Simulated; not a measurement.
**Band gap of InF3 (R-3c) from density functionals to GW**

Aim: the gap of InF3 (R-3c) at several levels of theory on one structure, with the time that each takes.

Calculated with an electronic-structure code; density functionals, hybrids and G0W0, plane waves, PAW.

Report form: the programs' logs are mostly left out.

In doubt: masses and optical values from hybrid runs of this build are listed as unsure (step 8), which bears on the screening that GW takes from such a start.

**1. Set-up**

It takes space group R-3c (No. 167, trigonal). The conventional cell has a = 5.204 Å, b = 5.204 Å, c = 14.723 Å, α = 90.00°, β = 90.00°, γ = 120.00°. Nearest to In lie 6 F at 2.08 Å. F has 2 In at 2.08 Å nearest. Farther neighbours and most contacts between anions are not listed.

The cell and positions are those that the Materials Project relaxed with its own functionals (PBE, PBE+U or r2SCAN), kept fixed. The default PAW set here is soft_2. Its files were made with PBE.

**2. LDA on the 6×6×6 mesh**

The cheap functional maps the bands first; the places of the edges decide which points the dearer methods must see.

This step: DFT, LDA, plane waves, PAW.

File input.yaml:

```yaml
crystal:
  lattice:
    - [2.6021411829, 1.5023469124, 4.9075061345]
    - [-2.6021411829, 1.5023469124, 4.9075061345]
    - [0.0, -3.0046938249, 4.9075061345]
  atoms:
    - { symbol: In, position: [0.5, 0.5, 0.5] }
    - { symbol: In, position: [0.0, 0.0, 0.0] }
    - { symbol: F, position: [0.39570922, 0.75, 0.10429078] }
    - { symbol: F, position: [0.75, 0.10429078, 0.39570922] }
    - { symbol: F, position: [0.89570922, 0.60429078, 0.25] }
    - { symbol: F, position: [0.25, 0.89570922, 0.60429078] }
    - { symbol: F, position: [0.60429078, 0.25, 0.89570922] }
    - { symbol: F, position: [0.10429078, 0.39570922, 0.75] }
kpoints:
  mp_grid: { grid: [6, 6, 6] }
  band_path:
    path:
      - [[0.0, 0.0, 0.0], [0.5, 0.5, 0.5], [0.77085528, 0.22914472, 0.5]]
      - [[0.5, -0.22914472, 0.22914472], [0.5, 0.0, 0.0], [0.0, 0.0, 0.0], [0.36457236, -0.36457236, 0.0]]
      - [[0.63542764, 0.0, 0.36457236], [0.5, 0.0, 0.5], [0.0, 0.0, 0.0]]
    npoints: 10
hamiltonian:
  xc: lda
scf:
  occupations: { method: fermi_dirac, width: 0.02 }
  n_extra_bands: 6
output:
  eigenvalues: true
  write_density: true
  write_potential: true
  elf: true
  volumetric_format: npy
```

Started as:

```console
dft run input.yaml --threads 3 --pin off --max-ram 92160MiB --backend cuda --events-out ev --progress --plain --runs-dir out --devices 1 --max-vram 13GiB  # rebuilt from the run's record
```

It took 7.5 s on 1 × NVIDIA H100 80GB HBM3 (shared by 6 runs) with 3 threads of AMD EPYC 7R13 (Zen 3), shared host; peak memory 0.94 GiB; 5.4 s of CPU time.

This step gave:

```yaml
filled_bands: 34
gap: 4.013 eV
valence_top_at: F
conduction_bottom_at: Γ
least_direct_gap: 4.048 eV
```

The gap is indirect, with the least direct gap 0.03 eV higher.

**3. LDA+SOC on the 6×6×6 mesh**

Spin-orbit coupling can split or shift the edges; a non-collinear run measures by how much.

This step: DFT, LDA with spin-orbit coupling, plane waves, PAW.

input.yaml, the sections that differ from step 2:

```yaml
kpoints:
  mp_grid: { grid: [6, 6, 6] }
  band_path:
    path:
      - [0.0, 0.0, 0.0]
      - [0.5, 0.5, 0.5]
      - [0.77085528, 0.22914472, 0.5]
      - [0.5, -0.22914472, 0.22914472]
      - [0.5, 0.0, 0.0]
      - [0.36457236, -0.36457236, 0.0]
      - [0.63542764, 0.0, 0.36457236]
      - [0.5, 0.0, 0.5]
    npoints: 1
scf:
  occupations: { method: fixed }
  n_extra_bands: 12
magnetization:
  noncollinear: true
  spin_orbit: true
# crystal, hamiltonian, output: as in step 2
```

The job ended after 9.8 s (1 × NVIDIA H100 80GB HBM3 (shared by 6 runs) with 3 threads; peak memory 1.1 GiB; 13 s of CPU time).

This step gave:

* gap: 4.015 eV
* valence top at: F
* conduction bottom at: Γ
* least direct gap: 4.035 eV

The gap is that of LDA.

**4. r2SCAN on the 6×6×6 mesh**

r2SCAN sits between gradient functionals and hybrids in what it does to gaps, at little more than semilocal cost.

This step: DFT, r2SCAN, plane waves, PAW.

input.yaml, as its differences from that of step 3:

```diff
@@ -28,9 +28,6 @@
 hamiltonian:
-  xc: lda
+  xc: r2scan
 scf:
   occupations: { method: fixed }
-  n_extra_bands: 12
-magnetization:
-  noncollinear: true
-  spin_orbit: true
+  n_extra_bands: 6
 output:
```

Wall time 7 s (1 × NVIDIA H100 80GB HBM3 (shared by 6 runs) with 3 threads); peak memory 1.2 GiB.

This step gave:

```yaml
gap: 5.083 eV
valence_top_at: F
conduction_bottom_at: Γ
least_direct_gap: 5.114 eV
```

The gap stands +1.07 eV against LDA.

**5. HSE06 on the 4×4×4 mesh**

HSE06 mixes in a quarter of exact exchange at short range. Exchange couples all pairs of k points, which makes a full band path dear, so levels are read on the mesh and at chosen points.

This step: DFT, HSE06, plane waves, PAW.

input.yaml, as its differences from that of step 4:

```diff
@@ -15,3 +15,3 @@
 kpoints:
-  mp_grid: { grid: [6, 6, 6] }
+  mp_grid: { grid: [4, 4, 4] }
   band_path:
@@ -28,3 +28,3 @@
 hamiltonian:
-  xc: r2scan
+  xc: hse06
 scf:
@@ -34,5 +34 @@
   eigenvalues: true
-  write_density: true
-  write_potential: true
-  elf: true
-  volumetric_format: npy
```

Run time: 31 s. Hardware: 1 × NVIDIA H100 80GB HBM3 (shared by 6 runs) with 3 threads; peak memory 1.4 GiB; 40 s of CPU time.

Numbers from this step:

| Property | Result |
| --- | --- |
| gap | 6.438 eV |
| valence top at | F |
| conduction bottom at | Γ |
| least direct gap | 6.444 eV |

The gap stands +2.42 eV against LDA.

**6. PBE0 on the 4×4×4 mesh**

PBE0 differs from HSE06 by long-range exchange, so the pair shows what that tail is worth.

This step: DFT, PBE0, plane waves, PAW.

input.yaml, as its differences from that of step 5:

```diff
@@ -28,3 +28,3 @@
 hamiltonian:
-  xc: hse06
+  xc: pbe0
 scf:
```

Elapsed: 22 s, on 1 × NVIDIA H100 80GB HBM3 (shared by 6 runs) with 3 threads; peak memory 1.4 GiB.

This step gave:

| Item | Value |
| --- | --- |
| gap | 7.195 eV |
| valence top at | F |
| conduction bottom at | Γ |
| least direct gap | 7.201 eV |

The gap stands +3.18 eV against LDA.

**7. G0W0@LDA, 4×4×4 mesh, 911 empty bands, screening to 230 eV**

Now the one-shot GW correction: screening in the RPA, then the self-energy of the levels asked for.

This step: G0W0 on LDA, plane waves, PAW.

input.yaml, as its differences from that of step 6:

```diff
@@ -16,19 +16,11 @@
   mp_grid: { grid: [4, 4, 4] }
-  band_path:
-    path:
-      - [0.0, 0.0, 0.0]
-      - [0.5, 0.5, 0.5]
-      - [0.77085528, 0.22914472, 0.5]
-      - [0.5, -0.22914472, 0.22914472]
-      - [0.5, 0.0, 0.0]
-      - [0.36457236, -0.36457236, 0.0]
-      - [0.63542764, 0.0, 0.36457236]
-      - [0.5, 0.0, 0.5]
-    npoints: 1
 hamiltonian:
-  xc: pbe0
+  xc: lda
 scf:
   occupations: { method: fixed }
-  n_extra_bands: 6
-output:
-  eigenvalues: true
+gw:
+  n_empty_bands: 911
+  ecut_chi: 230.0
+  qp_bands: [v2, c2]
+  qp_kpoints: band_edges
+  screening: { model: contour_deformation }
```

Wall time 57 s (1 × NVIDIA H100 80GB HBM3 (shared by 6 runs) with 3 threads); peak memory 3.7 GiB.

This step gave:

* bands summed: 945
* RPA ε∞ on this mesh (eigenvalues): 2.382, 2.382, 2.461
* plane waves in the screening matrix: 919
* G0W0 gap on the mesh: 7.421 eV
* k of the valence top: 0, -0.5, -0.5
* k of the conduction bottom: 0, 0, 0
* starting gap on the mesh: 4.013 eV
* least direct G0W0 gap on the computed points: 7.462 eV

The gap on the mesh goes from 4.01 eV to 7.42 eV, a correction of +3.41 eV. Between the two edge states, bare exchange in place of the xc potential would open the gap by 12.59 eV, and correlation takes back 9.18 eV.

**8. G0W0@HSE06, 4×4×4 mesh, 911 empty bands, screening to 230 eV**

The same correction from a different start measures what one shot leaves open.

This step: G0W0 on HSE06, plane waves, PAW.

input.yaml, as its differences from that of step 7:

```diff
@@ -17,3 +17,3 @@
 hamiltonian:
-  xc: lda
+  xc: hse06
 scf:
```

It took 4.6 min on 1 × NVIDIA H100 80GB HBM3 (shared by 6 runs) with 3 threads; peak memory 4.1 GiB.

This step gave:

* bands summed: 945
* RPA ε∞ on this mesh (eigenvalues): 1.992, 1.992, 2.037
* plane waves in the screening matrix: 919
* G0W0 gap on the mesh: 8.572 eV
* k of the valence top: 0, -0.5, -0.5
* k of the conduction bottom: 0, 0, 0
* starting gap on the mesh: 6.438 eV
* least direct G0W0 gap on the computed points: 8.579 eV

Against the run with 4×4×4 mesh, 911 empty bands, screening to 230 eV on LDA, the gap moves by +1.15 eV, while the start moved by +2.42 eV.

**9. G0W0@r2SCAN, 4×4×4 mesh, 911 empty bands, screening to 230 eV**

This step: G0W0 on r2SCAN, plane waves, PAW.

input.yaml, as its differences from that of step 8:

```diff
@@ -17,3 +17,3 @@
 hamiltonian:
-  xc: hse06
+  xc: r2scan
 scf:
```

Wall time 2 min (1 × NVIDIA H100 80GB HBM3 (shared by 6 runs) with 3 threads); peak memory 4 GiB; 4.1 min of CPU time.

Numbers from this step:

```
bands summed                                 : 945
RPA ε∞ on this mesh (eigenvalues)            : 2.138, 2.138, 2.195
plane waves in the screening matrix          : 919
G0W0 gap on the mesh                         : 7.995 eV
k of the valence top                         : 0, -0.5, -0.5
k of the conduction bottom                   : 0, 0, 0
starting gap on the mesh                     : 5.083 eV
least direct G0W0 gap on the computed points : 8.012 eV
```

Against the run with 4×4×4 mesh, 911 empty bands, screening to 230 eV on HSE06, the gap moves by −0.58 eV, while the start moved by −1.35 eV.

**10. The ladder**

Times are wall times on 1 × NVIDIA H100 80GB HBM3 (shared by 6 runs) with 3 threads of AMD EPYC 7R13 (Zen 3), shared host, good to a factor of about two. G0W0 rows are gaps on the mesh, lowered by the amount that the mesh misses the start's edges, a rough step that assumes the same correction there, and left as they are where G0W0 moved an edge. Each GW time includes its own self-consistent start, and the row with a band path holds that path's cost.

```tsv
level	mesh	empty bands, cutoff	gap (eV)	least direct gap (eV)	time
LDA	6×6×6	-	4.01	4.05	7.5 s
LDA+SOC	6×6×6	-	4.01	4.04	9.8 s
r2SCAN	6×6×6	-	5.08	5.11	7 s
HSE06	4×4×4	-	6.44	6.44	31 s
PBE0	4×4×4	-	7.19	7.20	22 s
G0W0@LDA	4×4×4	911, 230 eV	7.42	-	57 s
G0W0@HSE06	4×4×4	911, 230 eV	8.57	-	4.6 min
G0W0@r2SCAN	4×4×4	911, 230 eV	7.99	-	2 min
```

**11. Outcome**

```yaml
lda: 4.01 eV
lda_soc: 4.01 eV
r2scan: 5.08 eV
hse06: 6.44 eV
pbe0: 7.19 eV
g0w0_lda: 7.42 eV (945 bands)
g0w0_hse06: 8.57 eV (945 bands)
g0w0_r2scan: 7.99 eV (945 bands)
how_g0w0_is_read: gap on the mesh, lowered by the amount that the mesh misses the start's edges, a rough step that assumes the same correction there
known_limits: not at the basis limit; no spin-orbit coupling
```

In words: The lowest rung within 0.25 eV of G0W0@LDA is PBE0 (7.19 eV), though that yardstick moves with the start of G0W0. Of the functionals, PBE0 lies nearest G0W0@LDA (−0.23 eV), at 0.38 times its time. The G0W0 values span 1.15 eV over their starting points, which themselves span 2.42 eV. PBE0 lies 0.76 eV above HSE06, from the long-range exchange that HSE06 screens away. Spin-orbit coupling changes the LDA gap by +0.001 eV; only rows marked SOC hold it. Bands and cutoff are finite, so the gap is not at the basis limit. The miss can reach some tenths of an eV and take either sign; the mesh is an error of its own.

[Paths, hosts, dates, memory and timing lines, banners, echoed tables and standing remarks are left out of the program output.]

[Logs are printed without paths, hosts, clocks, repeated set-up lines and the standing remarks that a program may print on its own settings, such as how far it seeks lower states.]

[Runs of the session that timed out or met a known fault of the program may be left out.]

[Cells called generated may have been cut or substituted from an entry of the Crystallography Open Database or the Materials Project.]

[Hosts, paths, dates, database ids (printed as entryN), source tags and the programs' standing remarks are cut or masked in the printed files.]
